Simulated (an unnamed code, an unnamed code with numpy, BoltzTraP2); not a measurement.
**Carriers in HfSeS**

Wanted: the gap, valleys, effective masses and constant-relaxation-time transport of HfSeS.

Method: DFT PBEsol+D4, scalar-relativistic, plane waves, PAW, in the unnamed code.

Report form: the programs' logs are mostly left out.

## (1) The starting structure

Symmetry: P3m1, No. 156, trigonal system. The conventional cell has a = 3.702 Å, b = 3.702 Å, c = 6.283 Å, α = 90.00°, β = 90.00°, γ = 120.00°. Hf has 3 S at 2.54 Å and 3 Se at 2.67 Å nearest. Nearest to Se lie 3 Hf at 2.67 Å. S has 3 Hf at 2.54 Å nearest. Farther neighbours and most contacts between anions are not listed.

## (2) A first look on a coarse mesh

A cheap first run: it tells metal from semiconductor and sets the mesh and the occupations of what follows.

Contents of input.yaml:

```yaml
crystal:
  lattice:
    - [3.702041, 0.0, 0.0]
    - [-1.85102, 3.206061, 0.0]
    - [0.0, 0.0, 6.283161]
  atoms:
    - { symbol: Hf, position: [0.0, 0.0, 0.988121] }
    - { symbol: Se, position: [0.333333, 0.666667, 0.242484] }
    - { symbol: S, position: [0.666667, 0.333333, 0.769395] }
kpoints:
  mp_grid: { grid: [6, 6, 4] }
hamiltonian:
  xc: pbesol
  dispersion: d4
scf:
  occupations: { method: gaussian, width: 0.1 }
output:
  forces: true
  stress: true
  eigenvalues: true
```

Command:

```console
$ dft run input.yaml --threads 2 --pin off --max-ram 5120MiB --backend cpu --events-out ev --progress --plain --runs-dir out
```

Wall time 1.9 s (2 threads of Intel Xeon Platinum 8488C (Sapphire Rapids), shared host); peak memory 0.41 GiB; 3.5 s of CPU time.

Numbers from this step:

- free energy: -21911.9262 eV
- pressure: -2.295 GPa
- energy per atom: -7303.9754 eV
- volume per atom: 24.86 Å³
- VBM k: 0, 0, 0
- CBM k: 0, -0.5, -0.5
- gap on the ground-state mesh: 0.6914 eV
- direct gap on the ground-state mesh: 1.541 eV

Force by atom:

| atom | x (eV/Å) | y (eV/Å) | z (eV/Å) | size |
| --- | --- | --- | --- | --- |
| Hf1 | 0.0000 | 0.0000 | -0.0729 | 0.0729 |
| Se2 | 0.0000 | 0.0000 | 0.0483 | 0.0483 |
| S3 | 0.0000 | 0.0000 | 0.0246 | 0.0246 |

The cell starts stretched (-2.3 GPa), and the mesh shows a gap of 0.69 eV.

## (3) Relaxing the structure, k-mesh 9×9×6

Band edges move by tens of meV for each per cent of volume, so cell and ions are relaxed before anything is read from the bands.

input.yaml, the sections that differ from step 2:

```yaml
kpoints:
  mp_grid: { grid: [9, 9, 6] }
scf:
  occupations: { method: gaussian, width: 0.02 }
relax:
  adjacent_minimum: "off"
  f_tol: 0.005
  max_steps: 80
  cell: { stress_tol: 0.05 }
# crystal, hamiltonian, output: as in step 2
```

The job ended after 33 s (2 threads; peak memory 0.51 GiB).

Step by step:

| step | energy less that of the first step (eV) | largest force component (eV/Å) | pressure (GPa) | volume (Å³) |
| --- | --- | --- | --- | --- |
| 1 | 0.0000 | 0.0857 | -2.39 | 74.57 |
| 2 | -0.0032 | 0.3981 | 0.50 | 65.60 |
| 3 | -0.0544 | 0.1480 | 0.19 | 68.12 |
| 4 | -0.0611 | 0.0460 | -0.17 | 67.08 |
| 5 | -0.0614 | 0.0100 | 0.03 | 66.79 |
| 6 | -0.0614 | 0.0031 | 0.01 | 66.87 |
| 7* | -0.0603 | 0.0032 | 0.00 | 66.87 |

Relaxation steps marked * repeat the geometry before them on a plane-wave basis chosen anew for their cell, so energy and pressure can jump there.

Forces are held to the 6 operations that the run works with; a distortion that breaks them can't arise in this run.

| conventional cell, symmetrised | before | after | change |
| --- | --- | --- | --- |
| a (Å) | 3.702 | 3.626 | -2.1 % |
| b (Å) | 3.702 | 3.626 | -2.1 % |
| c (Å) | 6.283 | 5.873 | -6.5 % |
| volume (Å³/atom) | 24.86 | 22.29 | -10.3 % |

The atoms that moved most (Å, as changes of fractional coordinates times the final cell):

| atom | dx | dy | dz | length |
| --- | --- | --- | --- | --- |
| Se2 | 0.000 | 0.000 | 0.129 | 0.129 |
| S3 | 0.000 | 0.000 | -0.124 | 0.124 |

Final coordinates:

```xyz
3
Lattice="3.6257 0.0000 0.0000 -1.8129 3.1400 0.0000 0.0000 0.0000 5.8733" Properties=species:S:1:pos:R:3 pbc="T T T"
Hf    0.0000    0.0000    5.7986
Se    0.0000    2.0933    1.5536
S     1.8129    1.0467    4.3945
```

This step gave:

- free energy: -21912.0023 eV
- pressure: 9.56e-4 GPa
- energy per atom: -7304.0008 eV
- volume per atom: 22.29 Å³
- CBM k: 0, 0.4444, -0.5
- gap on the ground-state mesh: 0.3932 eV
- direct gap on the ground-state mesh: 1.471 eV

The relaxation ends with a largest force component of 0.0032 eV/Å and a pressure of 0.00 GPa.

## (4) Relaxation, k-mesh 12×12×6

This relaxation starts from the cell in which the run before ended, with a plane-wave basis chosen for that cell.

input.yaml, the sections that differ from step 3:

```yaml
crystal:
  lattice:
    - [3.6257486754, -2.827e-07, 0.0]
    - [-1.8128740928, 3.139990602, 0.0]
    - [0.0, 0.0, 5.8733256014]
  atoms:
    - { symbol: Hf, position: [0.0, 0.0, 0.9872777818] }
    - { symbol: Se, position: [0.3333333333, 0.6666666667, 0.2645112433] }
    - { symbol: S, position: [0.6666666667, 0.3333333333, 0.748210975] }
kpoints:
  mp_grid: { grid: [12, 12, 6] }
output:
  forces: true
  stress: true
  eigenvalues: true
  write_density: true
  write_potential: true
  elf: true
  volumetric_format: npy
# hamiltonian, scf, relax: as in step 3
```

It took 25 s on 2 threads; peak memory 0.53 GiB.

Little changed from the start: no atom moved by 0.005 Å and no cell edge by 0.1 %.

Numbers from this step:

```
free energy                         : -21912.0044 eV
pressure                            : -9.69e-4 GPa
energy per atom                     : -7304.0015 eV
volume per atom                     : 22.27 Å³
CBM k                               : 0, -0.5, -0.5
gap on the ground-state mesh        : 0.3527 eV
direct gap on the ground-state mesh : 1.448 eV
```

Between step 3 and this run (k-mesh 12×12×6) the value for the gap on the ground-state mesh moves from 0.393 eV to 0.353 eV.

## (5) Tighter thresholds

The runs that follow take small differences, which need a base closer to rest than an ordinary relaxation gives.

Contents of input.yaml:

```yaml
crystal:
  lattice:
    - [3.6245334491, -2.826e-07, 0.0]
    - [-1.8122664798, 3.1389381851, 0.0]
    - [0.0, 0.0, 5.8735382693]
  atoms:
    - { symbol: Hf, position: [0.0, 0.0, 0.9872428838] }
    - { symbol: Se, position: [0.3333333333, 0.6666666667, 0.2646622925] }
    - { symbol: S, position: [0.6666666667, 0.3333333333, 0.7480948238] }
kpoints:
  mp_grid: { grid: [12, 12, 6] }
hamiltonian:
  xc: pbesol
  dispersion: d4
scf:
  occupations: { method: fixed }
output:
  forces: true
  stress: true
  eigenvalues: true
relax:
  adjacent_minimum: "off"
  f_tol: 0.001
  max_steps: 60
  cell: { stress_tol: 0.01 }
```

The job ended after 13 s (2 threads; peak memory 0.52 GiB; 26 s of CPU time).

Little changed from the start: no atom moved by 0.005 Å and no cell edge by 0.1 %.

This step gave:

```yaml
pressure: -9.79e-4 GPa
```

## (6) Bands over the whole zone

Transport needs the bands over the whole zone. They are solved at fixed density on 18×18×10 points, with empty bands.

input.yaml, the sections that differ from step 5:

```yaml
kpoints:
  mp_grid: { grid: [12, 12, 6] }
  band_path:
    path:
      - [[0.0, 0.0, 0.0], [0.5, 0.0, 0.0], [0.33333333, 0.33333333, 0.0], [0.0, 0.0, 0.0], [0.0, 0.0, 0.5], [0.5, 0.0, 0.5], [0.33333333, 0.33333333, 0.5], [0.0, 0.0, 0.5]]
      - [[0.5, 0.0, 0.5], [0.5, 0.0, 0.0]]
      - [[0.33333333, 0.33333333, 0.5], [0.33333333, 0.33333333, 0.0]]
    npoints: 8
scf:
  occupations: { method: gaussian, width: 0.01 }
  n_extra_bands: 9
output:
  eigenvalues: true
  boltztrap: { nscf_kmesh: [18, 18, 10] }
checkpoint:
  read: start.run
  write: ck
  compress: false
  write_wavefunctions: false
  write_every: 100000
# crystal, hamiltonian: as in step 5
# relax: removed
```

Elapsed: 20 s, on 2 threads; peak memory 0.65 GiB; 40 s of CPU time.

The electronic bands at the labelled points (eV, zero at the Fermi level of the run; v1 is the highest filled band, c1 the lowest empty one):

| point | v4 | v3 | v2 | v1 | c1 | c2 | c3 | c4 |
| --- | --- | --- | --- | --- | --- | --- | --- | --- |
| Γ | -3.25 | -0.29 | -0.18 | -0.18 | 1.29 | 1.29 | 1.68 | 4.44 |
| halfway | -3.13 | -3.04 | -1.29 | -1.07 | 0.80 | 2.52 | 2.60 | 4.92 |
| M | -3.32 | -3.05 | -2.70 | -1.64 | 0.36 | 3.38 | 3.51 | 5.11 |
| halfway | -3.25 | -3.07 | -2.81 | -2.25 | 1.45 | 3.01 | 3.29 | 4.90 |
| K | -4.00 | -3.05 | -2.63 | -2.25 | 1.99 | 2.80 | 3.25 | 4.80 |
| halfway | -3.45 | -3.08 | -2.04 | -1.15 | 1.33 | 2.17 | 3.19 | 4.21 |
| Γ | -3.25 | -0.29 | -0.18 | -0.18 | 1.29 | 1.29 | 1.68 | 4.44 |
| halfway | -3.22 | -1.45 | -0.29 | -0.29 | 1.27 | 1.27 | 1.96 | 4.90 |
| A | -3.19 | -2.70 | -0.40 | -0.40 | 1.24 | 1.24 | 2.05 | 5.23 |
| halfway | -3.07 | -2.68 | -1.51 | -1.27 | 0.75 | 2.64 | 3.03 | 4.39 |
| L | -3.25 | -3.06 | -1.35 | -1.27 | 0.18 | 3.38 | 3.51 | 4.64 |
| halfway | -3.40 | -3.05 | -2.27 | -1.75 | 1.01 | 3.10 | 3.13 | 4.71 |
| H | -4.36 | -3.05 | -2.38 | -2.36 | 2.14 | 2.39 | 2.48 | 5.56 |
| halfway | -3.16 | -2.55 | -2.04 | -1.48 | 1.57 | 1.81 | 3.39 | 4.42 |
| A | -3.19 | -2.70 | -0.40 | -0.40 | 1.24 | 1.24 | 2.05 | 5.23 |
| jump to L | -3.25 | -3.06 | -1.35 | -1.27 | 0.18 | 3.38 | 3.51 | 4.64 |
| halfway | -3.16 | -3.09 | -2.00 | -1.45 | 0.32 | 3.38 | 3.51 | 4.67 |
| M | -3.32 | -3.05 | -2.70 | -1.64 | 0.36 | 3.38 | 3.51 | 5.11 |
| jump to H | -4.36 | -3.05 | -2.38 | -2.36 | 2.14 | 2.39 | 2.48 | 5.56 |
| halfway | -4.22 | -2.69 | -2.62 | -2.49 | 2.07 | 2.58 | 2.83 | 5.21 |
| K | -4.00 | -3.05 | -2.63 | -2.25 | 1.99 | 2.80 | 3.25 | 4.80 |

The path shows an indirect gap of 0.35 eV (valence top at Γ, conduction bottom at L). The least direct gap is 1.45 eV.

## (7) Curvature at the band edges

Central differences along 13 directions give the curvature at each extremum. Two step lengths are used, which the caption names.

input.yaml, the sections that differ from step 6:

```yaml
kpoints:
  mp_grid: { grid: [12, 12, 6] }
output:
  eigenvalues: true
  eigenstates:
    kpoints:
      - [0.0, -0.5, -0.5]
      - [0.004614899, -0.502307449, -0.5]
      - [0.0, -0.49600338, -0.5]
      - [0.0, -0.5, -0.492521579]
      - [0.003263226, -0.498805576, -0.5]
      - [0.003263227, -0.50445765, -0.5]
      - [0.003263227, -0.501631613, -0.494711958]
      - [0.003263227, -0.501631613, -0.505288042]
      [... 98 more points cut here ...]
# crystal, hamiltonian, scf, checkpoint: as in step 6
```

Elapsed: 9.7 s, on 2 threads; peak memory 0.51 GiB; 19 s of CPU time.

This step gave:

```yaml
gap: 0.3527 eV
least_direct_gap_at_the_extrema: 1.448 eV
```

Principal masses from central differences at 0.008 and 0.03 1/Å; none where several bands meet, where no mass tensor could be fitted or where the gap at the point is too small for a parabola. Band extrema:

| band | point | k1 | k2 | k3 | valleys in the zone | degeneracy | E - E_VBM (eV) | direct gap there (eV) | m1 (m_e) | m2 (m_e) | m3 (m_e) | DOS mass of one valley (m_e) | conductivity mass (m_e) | non-parabolicity (1/eV) |
| --- | --- | --- | --- | --- | --- | --- | --- | --- | --- | --- | --- | --- | --- | --- |
| conduction | L | 0 | -0.5 | -0.5 | 3 | 1 | 0.3527 | 1.448 | 0.203 | 0.691 | 2.8 | 0.732 | 0.445 | - |
| valence | Γ | 0 | 0 | 0 | 1 | 2 | 0 | 1.472 | - | - | - | - | - | - |

Cartesian directions of the cell. Directional masses, by row:

| band | point | branch from the edge | offset from the edge (eV) | m along 100 (m_e) | m along 010 (m_e) | m along 001 (m_e) | m along 110 (m_e) | m along 101 (m_e) | m along 011 (m_e) | m along 111 (m_e) |
| --- | --- | --- | --- | --- | --- | --- | --- | --- | --- | --- |
| conduction | L | 1 | 0 | 0.203 | 1.25 | 0.994 | 0.348 | 0.337 | 2.7 | 0.531 |
| valence | Γ | 1 | 0 | 0.316 | 0.316 | 1.93 | 0.316 | 0.577 | 0.754 | 0.388 |
| valence | Γ | 2 | 0 | 0.127 | 0.127 | 1.93 | 0.127 | 0.233 | 0.213 | 0.195 |
| valence | Γ | 3 | 0.1173 | 3.1 | 3.08 | 0.162 | 3.1 | 0.31 | 0.31 | 0.448 |

Band alignment, in eV, zero at the valence-band maximum:

|  | energy (eV) |
| --- | --- |
| conduction L | 0.35 |
| valence Γ | 0.00 |
| valence Γ | 0.00 |
| valence Γ | -0.12 |

The refined gap is 0.353 eV, within a few meV of the value on the ground-state mesh. Spin–orbit coupling is left out, and with these heavy atoms it can move the edges and change the masses.

## (8) Boltzmann transport at constant relaxation time

The bands are interpolated by star functions and summed on a fine mesh. With rigid bands and one relaxation time τ, the Seebeck coefficient is free of τ and the conductivities scale with it.

This step: DFT PBEsol+D4, scalar-relativistic, plane waves, PAW (unnamed code with numpy post-processing).

Numbers from this step:

* hole density-of-states mass at 300 K: 0.818 m_e, all valleys
* electron density-of-states mass at 300 K: 1.63 m_e, all valleys; rough where light
* gap used: 0.3527 eV

Rigid bands, constant relaxation time; rows that the mesh does not resolve are left out; y agrees with x. Transport, by row, the first 40 of 48 rows:

| T (K) | doping (cm^-3, + holes) | mu - E_VBM (eV) | S x (uV/K) | S z (uV/K) | sigma/tau x (1/(Ω m s)) | sigma/tau z (1/(Ω m s)) | kappa_e/tau x (W/(m K s)) | kappa_e/tau z (W/(m K s)) | S² sigma/tau x (W/(m K² s)) | S² sigma/tau z (W/(m K² s)) | R_H, B along z (cm³/C) | Lorenz number (1e-8 V²/K²) | conductivity mass (m_e) | minority/majority carriers | mean S with tau ~ 1/DOS (uV/K) |
| --- | --- | --- | --- | --- | --- | --- | --- | --- | --- | --- | --- | --- | --- | --- | --- |
| 300 | -1.00e21 | 0.5328 | -75.4 | -26.1 | 7.06e19 | 8.98e18 | 4.90e14 | 5.74e13 | 4.02e11 | 6.10e9 | -0.00244 | 2.3 | 0.563 | 2.10e-11 | -34.2 |
| 300 | -3.00e20 | 0.4402 | -118.1 | -81.7 | 2.18e19 | 4.71e18 | 1.55e14 | 2.57e13 | 3.03e11 | 3.15e10 | -0.00891 | 2.31 | 0.526 | 2.50e-9 | -60.6 |
| 300 | -1.00e20 | 0.3854 | -182 | -154.4 | 7.48e18 | 1.90e18 | 4.93e13 | 9.49e12 | 2.48e11 | 4.54e10 | -0.0279 | 2.14 | 0.501 | 6.20e-8 | -123.4 |
| 300 | -3.00e19 | 0.3434 | -272.9 | -248.5 | 2.28e18 | 6.14e17 | 1.43e13 | 2.90e12 | 1.70e11 | 3.80e10 | -0.0942 | 2.03 | 0.49 | 1.10e-6 | -212.6 |
| 300 | -1.00e19 | 0.3117 | -363.6 | -340.2 | 7.63e17 | 2.09e17 | 4.71e12 | 9.71e11 | 1.01e11 | 2.42e10 | -0.284 | 2 | 0.487 | 1.10e-5 | -302.5 |
| 300 | -3.00e18 | 0.2795 | -465.7 | -442.7 | 2.29e17 | 6.33e16 | 1.43e12 | 2.98e11 | 4.98e10 | 1.24e10 | -0.945 | 2.02 | 0.486 | 1.20e-4 | -403.9 |
| 300 | -1.00e18 | 0.2507 | -557.8 | -535.2 | 7.67e16 | 2.12e16 | 5.57e11 | 1.17e11 | 2.39e10 | 6.07e9 | -2.81 | 2.35 | 0.485 | 0.0011 | -492.6 |
| 300 | -1.00e17 | 0.1936 | -573.4 | -579.9 | 9.49e15 | 2.57e15 | 7.78e11 | 1.80e11 | 3.12e9 | 8.64e8 | -12.3 | 26.9 | - | 0.094 | -314.3 |
| 300 | 1.00e17 | 0.1324 | 548.9 | 558.2 | 1.18e16 | 2.70e15 | 6.45e11 | 1.80e11 | 3.57e9 | 8.41e8 | 54.1 | 18.6 | - | 0.094 | 556.2 |
| 300 | 1.00e18 | 0.075 | 465.9 | 498.8 | 1.00e17 | 2.25e16 | 6.52e11 | 1.98e11 | 2.17e10 | 5.61e9 | 6.99 | 2.25 | 0.38 | 0.0011 | 404.4 |
| 300 | 3.00e18 | 0.0458 | 373.7 | 407 | 2.99e17 | 6.77e16 | 1.78e12 | 5.47e11 | 4.17e10 | 1.12e10 | 2.34 | 2.05 | 0.381 | 1.20e-4 | 311.4 |
| 300 | 1.00e19 | 0.0116 | 274.2 | 307.8 | 9.83e17 | 2.27e17 | 5.90e12 | 1.85e12 | 7.39e10 | 2.15e10 | 0.704 | 2.07 | 0.385 | 9.70e-6 | 211.8 |
| 300 | 3.00e19 | -0.025 | 190.7 | 226 | 2.85e18 | 6.94e17 | 1.78e13 | 5.84e12 | 1.04e11 | 3.55e10 | 0.236 | 2.17 | 0.397 | 7.80e-7 | 127.9 |
| 300 | 1.00e20 | -0.0795 | 118.9 | 163.3 | 8.59e18 | 2.45e18 | 5.84e13 | 2.08e13 | 1.21e11 | 6.53e10 | 0.0724 | 2.34 | 0.431 | 2.90e-8 | 55.1 |
| 300 | 3.00e20 | -0.1505 | 79.6 | 113.4 | 2.17e19 | 9.15e18 | 1.55e14 | 5.83e13 | 1.37e11 | 1.18e11 | 0.0255 | 2.33 | 0.483 | 6.10e-10 | 31.6 |
| 300 | 1.00e21 | -0.2747 | 44.8 | 43.4 | 6.15e19 | 3.08e19 | 4.28e14 | 2.16e14 | 1.23e11 | 5.81e10 | 0.00845 | 2.32 | 0.549 | 1.50e-12 | 28.8 |
| 600 | -1.00e21 | 0.5158 | -126.1 | -63.4 | 6.96e19 | 7.80e18 | 8.39e14 | 8.14e13 | 1.11e12 | 3.13e10 | -0.00243 | 2 | 0.575 | 3.10e-6 | -78.3 |
| 600 | -3.00e20 | 0.4077 | -203.5 | -141.4 | 2.14e19 | 3.54e18 | 2.70e14 | 3.03e13 | 8.85e11 | 7.08e10 | -0.00853 | 2.06 | 0.548 | 8.40e-5 | -131 |
| 600 | -1.00e20 | 0.3346 | -284.4 | -225.3 | 7.23e18 | 1.37e18 | 9.72e13 | 1.25e13 | 5.85e11 | 6.94e10 | -0.026 | 2.18 | 0.535 | 0.001 | -205.3 |
| 600 | -3.00e19 | 0.2667 | -368.6 | -303 | 2.24e18 | 4.47e17 | 4.88e13 | 1.00e13 | 3.04e11 | 4.11e10 | -0.0809 | 3.64 | 0.522 | 0.013 | -270.6 |
| 600 | -1.00e19 | 0.2128 | -364.7 | -254.8 | 8.94e17 | 1.91e17 | 6.40e13 | 1.76e13 | 1.19e11 | 1.24e10 | -0.126 | 12.3 | - | 0.098 | -185.1 |
| 600 | -3.00e18 | 0.174 | -189.1 | -17.1 | 5.71e17 | 1.38e17 | 9.01e13 | 2.37e13 | 2.04e10 | 40600000 | 0.125 | 26.6 | - | 0.43 | 49.6 |
| 600 | -1.00e18 | 0.1595 | -75.9 | 102.1 | 5.37e17 | 1.39e17 | 9.48e13 | 2.38e13 | 3.09e9 | 1.45e9 | 0.329 | 29.3 | - | 0.75 | 138.3 |
| 600 | -1.00e17 | 0.1528 | -19.4 | 155.2 | 5.35e17 | 1.43e17 | 9.50e13 | 2.32e13 | 2.02e8 | 3.45e9 | 0.428 | 29.3 | - | 0.97 | 173 |
| 600 | 1.00e17 | 0.1513 | -6.9 | 166.5 | 5.36e17 | 1.44e17 | 9.48e13 | 2.31e13 | 25200000 | 4.00e9 | 0.449 | 29.1 | - | 0.97 | 180.1 |
| 600 | 1.00e18 | 0.1445 | 48.5 | 214 | 5.45e17 | 1.51e17 | 9.34e13 | 2.22e13 | 1.28e9 | 6.93e9 | 0.535 | 28.1 | - | 0.75 | 208.3 |
| 600 | 3.00e18 | 0.13 | 154 | 295.4 | 5.95e17 | 1.74e17 | 8.64e13 | 1.99e13 | 1.41e10 | 1.52e10 | 0.657 | 23.5 | - | 0.43 | 250.4 |
| 600 | 1.00e19 | 0.0905 | 299.8 | 380.3 | 9.74e17 | 3.13e17 | 5.94e13 | 1.40e13 | 8.75e10 | 4.52e10 | 0.564 | 9.79 | - | 0.096 | 272.1 |
| 600 | 3.00e19 | 0.0344 | 289.2 | 341.8 | 2.45e18 | 8.30e17 | 4.83e13 | 1.47e13 | 2.05e11 | 9.70e10 | 0.244 | 3.24 | 0.448 | 0.012 | 214.7 |
| 600 | 1.00e20 | -0.0402 | 210.7 | 253.5 | 7.59e18 | 2.83e18 | 1.01e14 | 3.67e13 | 3.37e11 | 1.82e11 | 0.0767 | 2.21 | 0.47 | 8.50e-4 | 132.2 |
| 600 | 3.00e20 | -0.1264 | 144.3 | 170.4 | 2.07e19 | 9.10e18 | 2.66e14 | 1.06e14 | 4.30e11 | 2.64e11 | 0.0265 | 2.11 | 0.503 | 5.30e-5 | 79.1 |
| 600 | 1.00e21 | -0.2658 | 82.9 | 87.1 | 6.03e19 | 3.02e19 | 7.70e14 | 3.81e14 | 4.15e11 | 2.30e11 | 0.00852 | 2.12 | 0.56 | 1.10e-6 | 53.1 |
| 900 | -1.00e21 | 0.4901 | -161.1 | -96.2 | 6.78e19 | 6.68e18 | 1.10e15 | 9.83e13 | 1.76e12 | 6.19e10 | -0.00245 | 1.8 | 0.595 | 2.70e-4 | -114.9 |
| 900 | -3.00e20 | 0.3595 | -248.3 | -171.9 | 2.10e19 | 2.76e18 | 4.14e14 | 5.80e13 | 1.29e12 | 8.17e10 | -0.00811 | 2.2 | 0.57 | 0.0048 | -176.2 |
| 900 | -1.00e20 | 0.2657 | -300.1 | -174.6 | 7.66e18 | 1.18e18 | 3.45e14 | 8.87e13 | 6.90e11 | 3.61e10 | -0.0188 | 5.24 | - | 0.046 | -185.7 |
| 900 | -3.00e19 | 0.1915 | -218.9 | 21.6 | 3.84e18 | 7.90e17 | 5.13e14 | 1.31e14 | 1.84e11 | 3.69e8 | -0.00219 | 15.2 | - | 0.29 | -34 |
| 900 | -1.00e19 | 0.1596 | -108.6 | 148 | 3.29e18 | 8.23e17 | 5.79e14 | 1.28e14 | 3.89e10 | 1.80e10 | 0.0353 | 19.3 | - | 0.65 | 66.5 |
| 900 | -3.00e18 | 0.1475 | -58 | 189.7 | 3.22e18 | 8.68e17 | 5.88e14 | 1.23e14 | 1.08e10 | 3.12e10 | 0.0531 | 19.8 | - | 0.88 | 99.9 |
| 900 | -1.00e18 | 0.144 | -43 | 200.6 | 3.22e18 | 8.84e17 | 5.89e14 | 1.22e14 | 5.95e9 | 3.56e10 | 0.0582 | 19.7 | - | 0.96 | 108.7 |
| 900 | -1.00e17 | 0.1424 | -36.2 | 205.3 | 3.21e18 | 8.92e17 | 5.89e14 | 1.21e14 | 4.22e9 | 3.76e10 | 0.0605 | 19.7 | - | 1 | 112.6 |

Mean of the diagonal. Table of Seebeck coefficient by p-type doping:

| p-type doping (cm^-3) | 300 K (μV/K) | 600 K (μV/K) | 900 K (μV/K) |
| --- | --- | --- | --- |
| 1.0e17 | 552 | 50.9 | 45.6 |
| 1.0e18 | 477 | 104 | 51.7 |
| 3.0e18 | 385 | 201 | 65 |
| 1.0e19 | 285 | 327 | 109 |
| 3.0e19 | 202 | 307 | 198 |
| 1.0e20 | 134 | 225 | 250 |
| 3.0e20 | 90.8 | 153 | 195 |
| 1.0e21 | 44.3 | 84.3 | 116 |

Table of density of states by energy, zero at the valence-band maximum; read off at these points:

| energy (eV) | density of states (states/eV/cell) |
| --- | --- |
| -1.50 | 2.63 |
| -1.40 | 3.31 |
| -1.30 | 3.10 |
| -1.20 | 2.64 |
| -1.10 | 1.98 |
| -1.00 | 1.42 |
| -0.90 | 1.19 |
| -0.80 | 1.03 |
| -0.70 | 0.906 |
| -0.60 | 0.725 |
| -0.50 | 0.689 |
| -0.40 | 0.552 |
| -0.30 | 0.491 |
| -0.20 | 0.351 |
| -0.10 | 0.144 |
| 0.00 | 0.01 |
| 0.10 | 0 |
| 0.20 | 0 |
| 0.30 | 0 |
| 0.40 | 0.201 |
| 0.50 | 0.518 |
| 0.60 | 0.973 |
| 0.70 | 0.981 |
| 0.80 | 0.965 |
| 0.90 | 1.09 |
| 1.00 | 1.18 |
| 1.10 | 1.37 |
| 1.20 | 1.30 |
| 1.30 | 1.46 |
| 1.40 | 1.68 |
| 1.50 | 2.53 |
| 1.52 | 2.69 |
| 1.60 | 2.47 |
| 1.70 | 1.48 |
| 1.80 | 1.04 |

The hot, lightly doped rows show conduction by both carriers. Its onset is set by the gap, which a semilocal level does not get right.

Settings: bands on 18×18×10 points, 1871 star functions (5 a point), sums on 99×99×50; no shift of the gap.

The thermal density-of-states mass of electrons, 1.6 mₑ, agrees with 1.5 mₑ from the curvature and the valley count.

[end of part 1 of 2]

[Launcher and loader lines and one remark on files are left out of these logs.]

[Logs are printed without paths, hosts, clocks, repeated set-up lines and the standing remarks that a program may print on its own settings, such as how far it seeks lower states.]

[Hosts, paths, dates, database ids (printed as entryN), source tags and the programs' standing remarks are cut or masked in the printed files.]
